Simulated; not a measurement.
## One crystal, many levels of theory: ZrTiO4 (P2_12_12)

Wanted: a ladder of band gaps for ZrTiO4 (P2_12_12), from density functionals to G0W0.

Method: density functionals, hybrids and G0W0, plane waves, PAW.

## (1) Set-up

It takes space group P2_12_12 (No. 18, orthorhombic). Conventional cell: a = 4.743 Å, b = 5.104 Å, c = 5.651 Å, α = 90.00°, β = 90.00°, γ = 90.00°. Zr has 6 O at 2.03 to 2.21 Å nearest. Ti has 6 O at 1.90 to 2.06 Å nearest. O has 2 Ti at 1.90 to 2.02 Å and 1 Zr at 2.21 Å nearest. O has 2 Zr at 2.03 to 2.06 Å and 1 Ti at 2.06 Å nearest. Farther neighbours and most contacts between anions are not listed.

The cell and positions are those that the Materials Project relaxed with its own functionals (PBE, PBE+U or r2SCAN), kept fixed. At the settings of the band run the largest force is still 0.14 eV/Å.

The logs state that the PAW files were generated under PBE.

## (2) LDA on the 6×4×4 mesh

Levels along a band path and on the mesh show where this functional puts the band edges.

This step: DFT, LDA, plane waves, PAW; PAW set soft_1.

The input, input.yaml:

```yaml
crystal:
  lattice:
    - [4.74274337, 0.0, 0.0]
    - [0.0, 5.10380047, 0.0]
    - [0.0, 0.0, 5.65073233]
  atoms:
    - { symbol: Zr, position: [0.0, 0.5, 0.42203222] }
    - { symbol: Zr, position: [0.5, 0.0, 0.57796778] }
    - { symbol: Ti, position: [0.0, 0.0, 0.07107427] }
    - { symbol: Ti, position: [0.5, 0.5, 0.92892573] }
    - { symbol: O, position: [0.73671485, 0.17688986, 0.87517424] }
    - { symbol: O, position: [0.76328515, 0.67688986, 0.12482576] }
    - { symbol: O, position: [0.23671485, 0.32311014, 0.12482576] }
    - { symbol: O, position: [0.26328515, 0.82311014, 0.87517424] }
    - { symbol: O, position: [0.28320287, 0.33981253, 0.64871139] }
    - { symbol: O, position: [0.21679713, 0.83981253, 0.35128861] }
    - { symbol: O, position: [0.78320287, 0.16018747, 0.35128861] }
    - { symbol: O, position: [0.71679713, 0.66018747, 0.64871139] }
kpoints:
  mp_grid: { grid: [6, 4, 4] }
  band_path:
    path:
      - [[0.0, 0.0, 0.0], [0.5, 0.0, 0.0], [0.5, 0.5, 0.0], [0.0, 0.5, 0.0], [0.0, 0.0, 0.0], [0.0, 0.0, 0.5], [0.5, 0.0, 0.5], [0.5, 0.5, 0.5], [0.0, 0.5, 0.5], [0.0, 0.0, 0.5]]
      - [[0.5, 0.0, 0.0], [0.5, 0.0, 0.5]]
      - [[0.0, 0.5, 0.0], [0.0, 0.5, 0.5]]
      - [[0.5, 0.5, 0.0], [0.5, 0.5, 0.5]]
    npoints: 10
hamiltonian:
  xc: lda
  pseudopotentials: { kind: paw, paw: { folder: soft_1 }, xc_functional: pbe }
scf:
  occupations: { method: fermi_dirac, width: 0.02 }
  n_extra_bands: 8
output:
  eigenvalues: true
  forces: true
  stress: true
  write_density: true
  write_potential: true
  elf: true
  volumetric_format: npy
```

The run is started by

```bash
$ dft run input.yaml --threads 3 --pin off --max-ram 92160MiB --backend cuda --events-out ev --progress --plain --runs-dir out --devices 1 --max-vram 13GiB
```

Numbers of over 12 decimals in the logs are rounded to 6 here.

The program printed:

```text
scf.n_extra_bands = 8 over 48 filled bands (N_el = 96.0): the run solves 56 bands
GPUs: using 1 of 1 available (devices: 1).
Engine: dft, x86_64-unknown-linux-gnu
Pseudopotentials: kind: paw
Pseudopotential: Zr, paw, valence charge 12, recommended cutoff 420 eV (normal), soft_1/Zr.paw
Pseudopotential: Ti, paw, valence charge 12, recommended cutoff 420 eV (normal), soft_1/Ti.paw
Pseudopotential: O, paw, valence charge 6, recommended cutoff 420 eV (normal), soft_1/O.paw
Functional definition: SPW92
  exchange = slater_x
  correlation = pw_c
device memory: the entry about to start is reckoned to put 3.3 GiB on a device that reports 33.7 GiB free (of which the cap on the GPU budget leaves the run 13.0 GiB)
GPU FFT provider: cuFFT
GPU libraries: cuBLAS 13.8.2, cuFFT 12.4.0, cuSOLVER 12.3.4
Crystal: 12 atoms, lattice volume = 136.782 Å³
Basis set: ecut = 420 eV, 2673 PW (Γ)
Bands: 56, of which v1, the nominal top of the filled ones, is band 48 counted from 1 (47 counted from 0)
Symmetry: 4 space group operations
Space group: P21212 (ITA 18), of the structure as read, at distance tolerance 5.2e-5 Å
k-points: 36 of 96 (time reversal used)
Non-local potential: Zr, projectors of the file, l = 0: 3, l = 1: 2, l = 2: 2, l = 3: 1
Non-local potential: Ti, projectors of the file, l = 0: 3, l = 1: 2, l = 2: 3, l = 3: 1
Non-local potential: O, projectors of the file, l = 0: 2, l = 1: 2, l = 2: 1
PAW form: soft (Blöchl's): semilocal exchange-correlation on the pseudo side does not see the compensation charge
PAW frozen core: Zr, regenerated for the run's functional, and the local potential with it (the file was generated under x = pbe(κ = 0.804, μ = 0.219515), c = pbe(β = 0.066725))
PAW frozen core: Ti, regenerated for the run's functional, and the local potential with it (the file was generated under x = pbe(κ = 0.804, μ = 0.219515), c = pbe(β = 0.066725))
PAW frozen core: O, regenerated for the run's functional, and the local potential with it (the file was generated under x = pbe(κ = 0.804, μ = 0.219515), c = pbe(β = 0.066725))
PAW one-centre angular grid: Zr, 590 points (default); XC on 64 Gauss nodes
PAW one-centre angular grid: Ti, 590 points (default); XC on 64 Gauss nodes
PAW one-centre angular grid: O, 110 points (default); XC on 64 Gauss nodes
Initial density: superposition of atomic densities (chi_scale 0.1, normalization cell, long waves kept (reshape's long-wave potential 0.06 eV rms))
Initial wavefunctions: pseudopotential atomic-orbital guess
GPU buffer pool allocated for 46080 grid points (all kernels)
GPU transforms: local potential and band sums: pruned to the plane-wave sphere, on 32×36×40
Functional: x = slater, c = lda
SCF iter   1: F=—  HF=-17517.800861 eV  |F-HF|=—  |Δ(HF+E_count)|=         —  Δρ=5.66e-2  dr2=4.52e0  ethr=3.10e-3  ⟨swp⟩=5.0  Hψ=6875  notcnv=0
preconditioner: auto → Resta (q_TF=auto, 2.572 Å⁻¹)  ε∞=5.5  [insulator: Δε(μ)=2.920 eV  Ē_g=12.986 eV  σ=0.020 eV  W_gap=1.00  n_scr=34 (ndim 8)  ℏωp=27.7 eV  f_vac=0.000  D(μ)=0.00/eV (n_scr^D=0)  ε∞_Penn≈5.5]
SCF iter   2: F=—  HF=-17517.191732 eV  |F-HF|=—  |Δ(HF+E_count)|=   6.09e-1  Δρ=3.11e-2  dr2=1.31e0  ethr=3.10e-3  ⟨swp⟩=3.0  Hψ=3892  notcnv=0  defer=83
SCF iter   3: F=—  HF=-17516.931371 eV  |F-HF|=—  |Δ(HF+E_count)|=   2.60e-1  Δρ=9.66e-3  dr2=1.43e-1  ethr=1.36e-3  ⟨swp⟩=2.9  Hψ=3078  notcnv=0  defer=83
SCF iter   4: F=—  HF=-17516.905180 eV  |F-HF|=—  |Δ(HF+E_count)|=   2.62e-2  Δρ=2.87e-3  dr2=1.13e-2  ethr=1.49e-4  ⟨swp⟩=2.0  Hψ=3211  notcnv=0  defer=83
SCF iter   5: F=—  HF=-17516.904403 eV  |F-HF|=—  |Δ(HF+E_count)|=   7.77e-4  Δρ=4.82e-4  dr2=4.66e-4  ethr=1.17e-5  ⟨swp⟩=2.3  Hψ=3141  notcnv=0  defer=81
SCF iter   6: F=—  HF=-17516.904505 eV  |F-HF|=—  |Δ(HF+E_count)|=   1.02e-4  Δρ=1.46e-4  dr2=3.30e-5  ethr=4.85e-7  ⟨swp⟩=2.0  Hψ=2994  notcnv=0  defer=81
SCF iter   7: F=—  HF=-17516.904799 eV  |F-HF|=—  |Δ(HF+E_count)|=   2.94e-4  Δρ=3.50e-5  dr2=1.60e-6  ethr=3.44e-8  ⟨swp⟩=2.1  Hψ=2974  notcnv=0  defer=81
SCF iter   8: F=—  HF=-17516.904799 eV  |F-HF|=—  |Δ(HF+E_count)|=   2.20e-7  Δρ=1.72e-5  dr2=3.17e-7  ethr=1.67e-9  ⟨swp⟩=2.0  Hψ=3085  notcnv=0  defer=81
SCF iter   9: F=-17516.904799 eV  HF=-17516.904799 eV  |F-HF|=5.70e-9  |Δ(HF+E_count)|=   4.35e-8  Δρ=4.07e-6  dr2=1.52e-8  ethr=1.04e-10  ⟨swp⟩=19.0  Hψ=23280  notcnv=0
SCF 1 converged in 9 iterations: F = -17516.904799 eV  dr2 = 1.52e-8
[...]
device memory: the entry about to start is reckoned to put 2.8 GiB on a device that reports 33.6 GiB free (of which the cap on the GPU budget leaves the run 13.0 GiB)
NSCF: frozen V_eff on 124 k-points
SCF converged after 9 iterations
Free energy (F): -17516.904799 eV
Harris-Foulkes:  -17516.904799 eV  (|F-HF|=5.70e-9)
Internal energy: -17516.904799 eV  (E = F + TS)
E sigma→0 (E₀):  -17516.904799 eV
Fermi energy:    9.961992 eV
--- Per-component energies (eV) ---
  E_band       = -637.261411
  E_kinetic    = 2527.388240
  E_local      = -5803.990452  (includes V_loc(G=0)·N_el)
  E_nonlocal   = 707.943413
  E_hartree    = 2100.319631
  E_xc         = -1102.558822
  E_vxc        = -1381.667519  (∫ρ·V_xc dr)
  E_paw        = -8911.390309  (= ΣΔE_a)
  E_vpaw       = -887.582955  (= ΣTr[D̂ρ^β])
  E_aug_tail   = 0.006142  (compensation charges beyond the density's cutoff)
  E_ewald      = -7036.790716
  E_core_change = 2.168073  (= ΣΔE_core)
  E_smearing   = -0.000000  (= −TS)
  E_closure    = -0.000000  (closes the sum)
  Σ components = -17516.904799   (vs F -17516.904799, Δ=0.00e0)
--- Forces (eV/Å), atoms counted from 1 ---
  atom   1  Zr     0.00000000     0.00000000    -0.06270614
  atom   2  Zr     0.00000000    -0.00000000     0.06270614
  atom   3  Ti     0.00000000    -0.00000000    -0.04709805
  atom   4  Ti     0.00000000     0.00000000     0.04709805
  atom   5  O     -0.00367147    -0.03377637     0.13141596
  atom   6  O      0.00367147    -0.03377637    -0.13141596
  atom   7  O     -0.00367147     0.03377637    -0.13141596
  atom   8  O      0.00367147     0.03377637     0.13141596
  atom   9  O      0.06864907    -0.01607396    -0.04373438
  atom  10  O     -0.06864907    -0.01607396     0.04373438
  atom  11  O      0.06864907     0.01607396     0.04373438
  atom  12  O     -0.06864907     0.01607396    -0.04373438
  max |Σ_I F_I| component: 2.78e-17 eV/Å
--- Stress (GPa, compression-positive) ---
       -8.240323       0.000000       0.000000
        0.000000      -8.758145      -0.000000
        0.000000      -0.000000      -8.001160
  P = ⅓ Tr σ = -8.3332 GPa (-83.332 kbar)
--- Band table (eV; the first three rows and the last of 36) ---
  k-point 0: bands = [... 44 lower, 8.1685, 8.3061, 8.5737, 8.6254, 11.2992, 11.6147, 11.6785, 12.1845, ... 4 higher]
  k-point 1: bands = [... 44 lower, 7.9477, 8.1289, 8.5455, 8.5693, 11.3332, 11.6961, 11.7924, 12.2294, ... 4 higher]
  k-point 2: bands = [... 44 lower, 7.7154, 7.7757, 8.4794, 8.5725, 11.3753, 11.8186, 11.9630, 12.1298, ... 4 higher]
  k-point 35: bands = [... 44 lower, 7.8840, 7.8840, 7.9130, 7.9130, 11.7871, 11.7871, 11.8281, 11.8281, ... 4 higher]
```

The job ended after 15 s (1 × NVIDIA H100 80GB HBM3 (shared by 6 runs) with 3 threads of AMD EPYC 7R13 (Zen 3), shared host; peak memory 1.1 GiB; 18 s of CPU time).

Reading the cycles: dr2 is the Hartree energy of the density residual (eV), the measure of convergence; HF is the Harris–Foulkes estimate of the energy, which meets the free energy F at convergence.

Numbers from this step:

| Item | Value |
| --- | --- |
| pressure | -8.333 GPa |
| filled bands | 48 |
| gap | 2.674 eV |
| valence top at | Γ |
| conduction bottom at | Γ |
| least direct gap | 2.674 eV |

Over mesh and path the gap is 2.674 eV, direct, at k = Γ. The pressure in this cell is -8 GPa; the cell is kept.

## (3) LDA+SOC on the 6×4×4 mesh

This run has two-component orbitals with spin-orbit coupling.

This step: DFT, LDA with spin-orbit coupling, plane waves, PAW; PAW set soft_1.

Edit input.yaml of step 2 so:

```diff
@@ -22,13 +22,20 @@
     path:
-      - [[0.0, 0.0, 0.0], [0.5, 0.0, 0.0], [0.5, 0.5, 0.0], [0.0, 0.5, 0.0], [0.0, 0.0, 0.0], [0.0, 0.0, 0.5], [0.5, 0.0, 0.5], [0.5, 0.5, 0.5], [0.0, 0.5, 0.5], [0.0, 0.0, 0.5]]
-      - [[0.5, 0.0, 0.0], [0.5, 0.0, 0.5]]
-      - [[0.0, 0.5, 0.0], [0.0, 0.5, 0.5]]
-      - [[0.5, 0.5, 0.0], [0.5, 0.5, 0.5]]
-    npoints: 10
+      - [0.0, 0.0, 0.0]
+      - [0.5, 0.0, 0.0]
+      - [0.5, 0.5, 0.0]
+      - [0.0, 0.5, 0.0]
+      - [0.0, 0.0, 0.5]
+      - [0.5, 0.0, 0.5]
+      - [0.5, 0.5, 0.5]
+      - [0.0, 0.5, 0.5]
+    npoints: 1
 hamiltonian:
   xc: lda
-  pseudopotentials: { kind: paw, paw: { folder: soft_1 }, xc_functional: pbe }
+  pseudopotentials: { kind: paw_fr, paw: { folder: soft_1 }, xc_functional: pbe }
 scf:
-  occupations: { method: fermi_dirac, width: 0.02 }
-  n_extra_bands: 8
+  occupations: { method: fixed }
+  n_extra_bands: 16
+magnetization:
+  noncollinear: true
+  spin_orbit: true
 output:
@@ -37,5 +44 @@
   stress: true
-  write_density: true
-  write_potential: true
-  elf: true
-  volumetric_format: npy
```

The program printed:

```text
[...]
GPUs: using 1 of 1 available (devices: 1).
[...]
non-collinear run that drives no moment, with spin-orbit: no starting moment large enough to seed its density (crystal.atoms[].spin), no starting occupations that ask for one, no magnetisation constraint and no magnetic field, so the semilocal B_xc is pinned to zero
[...]
GPU FFT provider: cuFFT
GPU libraries: cuBLAS 13.8.2, cuFFT 12.4.0, cuSOLVER 12.3.4
Crystal: 12 atoms, lattice volume = 136.782 Å³
Basis set: ecut = 420 eV, 2673 PW (Γ)
Bands: 112, of which v1, the nominal top of the filled ones, is band 96 counted from 1 (95 counted from 0)
Symmetry: 4 space group operations + 4 with time reversal
[...]
k-points: 36 of 96 (time reversal used)
Projection manifold: j_resolved (fully-relativistic pseudo-atomic orbitals)
[...]
atom   8  O      0.00390155     0.03388658     0.13109361
  atom   9  O      0.06864834    -0.01643108    -0.04428113
  atom  10  O     -0.06864834    -0.01643108     0.04428113
  atom  11  O      0.06864834     0.01643108     0.04428113
  atom  12  O     -0.06864834     0.01643108    -0.04428113
  max |Σ_I F_I| component: 1.73e-17 eV/Å
--- Stress (GPa, compression-positive) ---
       -8.247118       0.000000       0.000000
        0.000000      -8.765944      -0.000000
        0.000000      -0.000000      -8.006816
  P = ⅓ Tr σ = -8.3400 GPa (-83.400 kbar)
--- Band table (eV; the first three rows and the last of 36) ---
  k-point 0: bands = [... 92 lower, 8.5740, 8.5740, 8.6256, 8.6256, 11.2993, 11.2993, 11.6136, 11.6136, ... 12 higher]
  k-point 1: bands = [... 92 lower, 8.5434, 8.5479, 8.5678, 8.5711, 11.3323, 11.3341, 11.6922, 11.6985, ... 12 higher]
  k-point 2: bands = [... 92 lower, 8.4795, 8.4795, 8.5726, 8.5726, 11.3753, 11.3753, 11.8180, 11.8180, ... 12 higher]
  k-point 35: bands = [... 92 lower, 7.9150, 7.9150, 7.9150, 7.9150, 11.7837, 11.7837, 11.7837, 11.7837, ... 12 higher]
[key lines of the parts left out:]
SCF converged after 9 iterations
Magnetization: |M| = 0.0000 μB,  M = (+0.0000, +0.0000, +0.0000) μB
Free energy (F): -17518.693777 eV
Fermi energy:    8.625578 eV
```

Run time: 9 s. Hardware: 1 × NVIDIA H100 80GB HBM3 (shared by 6 runs) with 3 threads; peak memory 1.1 GiB; 12 s of CPU time.

This step gave:

- pressure: -8.340 GPa
- gap: 2.674 eV
- valence top at: Γ
- conduction bottom at: Γ
- least direct gap: 2.674 eV

Over mesh and listed points the gap is 2.674 eV, direct, at k = Γ. The pressure in this cell is -8 GPa; the cell is kept. LDA+SOC against LDA: 2.674 − 2.674 = +0.000 eV, with the same mesh, set of files (read in its fully relativistic form for the spin-orbit run) and cutoff, and both edges at the same k points. The spin-orbit run sees mesh and listed points alone, so its gap is an upper bound: the coupling can move an edge off these points, the more so as this crystal has no centre of inversion, and the change over the zone, its sign included where it is small, is not known.

## (4) r2SCAN on the 6×4×4 mesh

r2SCAN is a meta-GGA: it depends on the kinetic-energy density as well as on the density and its gradient.

This step: DFT, r2SCAN, plane waves, PAW; PAW set soft_1.

Edit input.yaml of step 3 so:

```diff
@@ -32,10 +32,7 @@
 hamiltonian:
-  xc: lda
-  pseudopotentials: { kind: paw_fr, paw: { folder: soft_1 }, xc_functional: pbe }
+  xc: r2scan
+  pseudopotentials: { kind: paw, paw: { folder: soft_1 } }
 scf:
   occupations: { method: fixed }
-  n_extra_bands: 16
-magnetization:
-  noncollinear: true
-  spin_orbit: true
+  n_extra_bands: 8
 output:
```

The program printed:

```text
[...]
GPUs: using 1 of 1 available (devices: 1).
[...]
GPU FFT provider: cuFFT
GPU libraries: cuBLAS 13.8.2, cuFFT 12.4.0, cuSOLVER 12.3.4
Crystal: 12 atoms, lattice volume = 136.782 Å³
Basis set: ecut = 500 eV, 3499 PW (Γ), exchange–correlation on 144×160×180 points (64 copies of the dense FFT grid, shifted against one another)
[...]
k-point 0: bands = [... 44 lower, 8.1831, 8.3371, 8.5909, 8.6526, 11.7741, 12.0599, 12.1347, 12.6024, ... 4 higher]
  k-point 1: bands = [... 44 lower, 7.9649, 8.1619, 8.5685, 8.5917, 11.8075, 12.1333, 12.2349, 12.6468, ... 4 higher]
  k-point 2: bands = [... 44 lower, 7.7202, 7.8132, 8.5007, 8.5983, 11.8481, 12.2434, 12.3883, 12.6056, ... 4 higher]
  k-point 35: bands = [... 44 lower, 7.9052, 7.9052, 7.9392, 7.9392, 12.2357, 12.2357, 12.2976, 12.2976, ... 4 higher]
[key lines of the parts left out:]
SCF converged after 10 iterations
Free energy (F): -17968.500999 eV
Fermi energy:    8.652618 eV
P = ⅓ Tr σ = -0.6126 GPa (-6.126 kbar)
```

Run time: 10 s. Hardware: 1 × NVIDIA H100 80GB HBM3 (shared by 6 runs) with 3 threads; peak memory 1.2 GiB; 16 s of CPU time.

Numbers from this step:

```yaml
pressure: -0.6126 GPa
gap: 3.121 eV
valence_top_at: Γ
conduction_bottom_at: Γ
least_direct_gap: 3.121 eV
```

Over mesh and listed points the gap is 3.121 eV, direct, at k = Γ. r2SCAN against LDA: 3.121 − 2.674 = +0.447 eV. The runs also differ in plane-wave cutoff (420 eV and 500 eV), so how much of this comes from the functional alone is not known.

## (5) HSE06 on the 4×4×4 mesh

HSE06 mixes in a quarter of exact exchange at short range.

This step: DFT, HSE06, plane waves, PAW; PAW set soft_1.

Edit input.yaml of step 4 so:

```diff
@@ -19,3 +19,3 @@
 kpoints:
-  mp_grid: { grid: [6, 4, 4] }
+  mp_grid: { grid: [4, 4, 4] }
   band_path:
@@ -32,3 +32,3 @@
 hamiltonian:
-  xc: r2scan
+  xc: hse06
   pseudopotentials: { kind: paw, paw: { folder: soft_1 } }
@@ -39,3 +39,5 @@
   eigenvalues: true
-  forces: true
-  stress: true
+  write_density: true
+  write_potential: true
+  elf: true
+  volumetric_format: npy
```

The program printed:

```text
[...]
GPUs: using 1 of 1 available (devices: 1).
[...]
davidson cushion auto → on  (no smearing: the cushion is to keep the highest requested band from converging to the state above it; pin scf.eigensolver.cushion to override)
[...]
GPU FFT provider: cuFFT
GPU libraries: cuBLAS 13.8.2, cuFFT 12.4.0, cuSOLVER 12.3.4
Crystal: 12 atoms, lattice volume = 136.782 Å³
Basis set: ecut = 420 eV, 2673 PW (Γ)
[...]
Fermi energy:    7.997281 eV
[...]
--- Band table (eV; the first three rows and the last of 27) ---
  k-point 0: bands = [... 44 lower, 7.5182, 7.6190, 7.8967, 7.9973, 12.3116, 12.6391, 12.6558, 13.2310, ... 4 higher]
  k-point 1: bands = [... 44 lower, 7.2668, 7.4514, 7.8728, 7.9281, 12.3455, 12.7162, 12.7635, 13.2795, ... 4 higher]
  k-point 2: bands = [... 44 lower, 6.9657, 7.0940, 7.8286, 7.9092, 12.3891, 12.8345, 12.9308, 13.1685, ... 4 higher]
  k-point 26: bands = [... 44 lower, 7.1819, 7.1819, 7.2234, 7.2234, 12.8255, 12.8255, 12.8521, 12.8521, ... 4 higher]
[key lines of the parts left out:]
Free energy (F): -17927.659948 eV
```

Elapsed: 53 s, on 1 × NVIDIA H100 80GB HBM3 (shared by 6 runs) with 3 threads; peak memory 1.9 GiB; 91 s of CPU time.

Numbers from this step:

```yaml
gap: 4.314 eV
valence_top_at: Γ
conduction_bottom_at: Γ
least_direct_gap: 4.314 eV
exact_exchange_fraction: 0.25
```

Over mesh and listed points the gap is 4.314 eV, direct, at k = Γ. HSE06 against LDA: 4.314 − 2.674 = +1.640 eV. The runs also differ in mesh (6×4×4 and 4×4×4), so how much of this comes from the functional alone is not known.

## (6) PBE0 on the 4×4×4 mesh

PBE0 mixes in a quarter of exact exchange at all distances.

This step: DFT, PBE0, plane waves, PAW; PAW set soft_1.

Edit input.yaml of step 5 so:

```diff
@@ -32,3 +32,3 @@
 hamiltonian:
-  xc: hse06
+  xc: pbe0
   pseudopotentials: { kind: paw, paw: { folder: soft_1 } }
@@ -39,5 +39 @@
   eigenvalues: true
-  write_density: true
-  write_potential: true
-  elf: true
-  volumetric_format: npy
```

The program printed:

```text
[...]
GPUs: using 1 of 1 available (devices: 1).
[...]
GPU FFT provider: cuFFT
GPU libraries: cuBLAS 13.8.2, cuFFT 12.4.0, cuSOLVER 12.3.4
Crystal: 12 atoms, lattice volume = 136.782 Å³
Basis set: ecut = 420 eV, 2673 PW (Γ)
Bands: 56, of which v1, the nominal top of the filled ones, is band 48 counted from 1 (47 counted from 0)
Symmetry: 4 space group operations
[...]
k-points: 27 of 64 (time reversal used)
[...]
Fermi energy:    7.610480 eV
[...]
--- Band table (eV; the first three rows and the last of 27) ---
  k-point 0: bands = [... 44 lower, 7.1388, 7.2212, 7.5050, 7.6105, 12.6785, 13.0127, 13.0246, 13.6103, ... 4 higher]
  k-point 1: bands = [... 44 lower, 6.8792, 7.0568, 7.4794, 7.5412, 12.7136, 13.0914, 13.1346, 13.6558, ... 4 higher]
  k-point 2: bands = [... 44 lower, 6.5649, 6.6951, 7.4398, 7.5167, 12.7588, 13.2125, 13.3054, 13.5439, ... 4 higher]
  k-point 26: bands = [... 44 lower, 6.7871, 6.7871, 6.8285, 6.8285, 13.2016, 13.2016, 13.2245, 13.2245, ... 4 higher]
[key lines of the parts left out:]
Free energy (F): -17928.298798 eV
```

Wall time 2 min (1 × NVIDIA H100 80GB HBM3 (shared by 6 runs) with 3 threads); peak memory 1.9 GiB; 2.6 min of CPU time.

Numbers from this step:

- gap: 5.068 eV
- valence top at: Γ
- conduction bottom at: Γ
- least direct gap: 5.068 eV
- exact-exchange fraction: 0.25

Over mesh and listed points the gap is 5.068 eV, direct, at k = Γ. PBE0 against HSE06: 5.068 − 4.314 = +0.754 eV, with the same mesh, files and cutoff, and both edges at the same k points.

(Part 1 of 2 ends here.)

[Paths, hosts, dates, memory and timing lines, banners, echoed tables and standing remarks are left out of the program output.]

[Logs are printed without paths, hosts, clocks, repeated set-up lines and the standing remarks that a program may print on its own settings, such as how far it seeks lower states.]

[Runs of the session that timed out or met a known fault of the program may be left out.]

[Cells called generated may have been cut or substituted from an entry of the Crystallography Open Database or the Materials Project.]

[Hosts, paths, dates, database ids (printed as entryN), source tags and the programs' standing remarks are cut or masked in the printed files.]

[Where an RPA ε∞ is given, it is that of the G0W0 mesh and is not shown converged in it. Names of k-points follow the symmetry that the program found, which can be lower than the space group named. Band edges on a path are those of the sampled points; other points can move an edge, and change direct to indirect where valleys lie close.]

[Hybrid gaps are those of their k-mesh and are not shown converged in it.]
